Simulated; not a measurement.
# Polymorphs of CdS told apart by optics

Method, alike for all: unnamed code, PBE, independent particles, without spin-orbit coupling, line width 0.1 eV (Gaussian).

Structure 1:

It takes space group P6_3mc (No. 186, hexagonal). Conventional cell: a = 4.150 Å, b = 4.150 Å, c = 6.737 Å, α = 90.00°, β = 90.00°, γ = 120.00°. Cd on site b is surrounded by 4 S at 2.53 to 2.54 Å. S on site b is surrounded by 4 Cd at 2.53 to 2.54 Å.

Structure 2:

The structure is cubic, space group F-43m (No. 216). Conventional cell: a = 5.833 Å, b = 5.833 Å, c = 5.833 Å, α = 90.00°, β = 90.00°, γ = 90.00°. Cd on site a is surrounded by 4 S at 2.53 Å. S on site c is surrounded by 4 Cd at 2.53 Å.

Spectrum A:

(E (eV), Im ε): (0.00, 0.00), (0.25, 0.00), (0.50, 0.00), (0.75, 0.00), (1.00, 0.00), (1.25, 0.50), (1.50, 1.14), (1.75, 1.34), (2.00, 1.46), (2.25, 1.54), (2.50, 1.63), (2.75, 1.74), (3.00, 1.90), (3.25, 2.19), (3.50, 3.17), (3.75, 4.07), (4.00, 4.50), (4.25, 6.66), (4.50, 6.16), (4.75, 6.18), (5.00, 6.17), (5.25, 5.84), (5.50, 6.43), (5.75, 7.08), (6.00, 4.77), (6.25, 7.06), (6.50, 8.62), (6.75, 9.79), (7.00, 6.12), (7.25, 6.90), (7.50, 7.18), (7.75, 8.39), (8.00, 6.13)

Spectrum B:

| E (eV) | Im ε |
| --- | --- |
| 0.00 | 0.00 |
| 0.25 | 0.00 |
| 0.50 | 0.00 |
| 0.75 | 0.00 |
| 1.00 | 0.01 |
| 1.25 | 0.73 |
| 1.50 | 1.23 |
| 1.75 | 1.43 |
| 2.00 | 1.57 |
| 2.25 | 1.69 |
| 2.50 | 1.82 |
| 2.75 | 1.99 |
| 3.00 | 2.22 |
| 3.25 | 2.58 |
| 3.50 | 3.25 |
| 3.75 | 5.21 |
| 4.00 | 5.47 |
| 4.25 | 4.90 |
| 4.50 | 4.51 |
| 4.75 | 4.29 |
| 5.00 | 4.28 |
| 5.25 | 4.71 |
| 5.50 | 7.80 |
| 5.75 | 10.24 |
| 6.00 | 8.58 |
| 6.25 | 8.25 |
| 6.50 | 6.68 |
| 6.75 | 5.86 |
| 7.00 | 9.06 |
| 7.25 | 7.14 |
| 7.50 | 7.53 |
| 7.75 | 8.07 |
| 8.00 | 6.39 |

Problem. Which spectrum belongs to which structure?

Solution. A is structure 1 (P6_3mc, 25.1 Å³ an atom): least direct gap 1.20 eV, ε∞ = 6.37 along the first axis, strongest peak along the first axis at 6.69 eV. B is structure 2 (F-43m, 24.8 Å³ an atom): least direct gap 1.15 eV, ε∞ = 6.51 along the first axis, strongest peak along the first axis at 5.72 eV.

Measured cost of this study's runs, whether or not they are used above (PBE, CdS, cutoff 420 eV), on shared hosts:

| run | atoms | k-mesh | dense mesh | hardware | wall time |
| --- | --- | --- | --- | --- | --- |
| SCF and bands | 4 | 7×7×4 | – | 4 threads of Arm Neoverse V2 | 3.3 s |
| SCF and optical response | 4 | 7×7×4 | 6×6×4 | 4 threads of Arm Neoverse V2 | 42 s |
| SCF and bands | 2 | 7×7×7 | – | 4 threads of AMD EPYC (Zen 3) | 2.8 s |
| SCF and optical response | 2 | 7×7×7 | 8×8×8 | 4 threads of AMD EPYC (Zen 3) | 18 s |
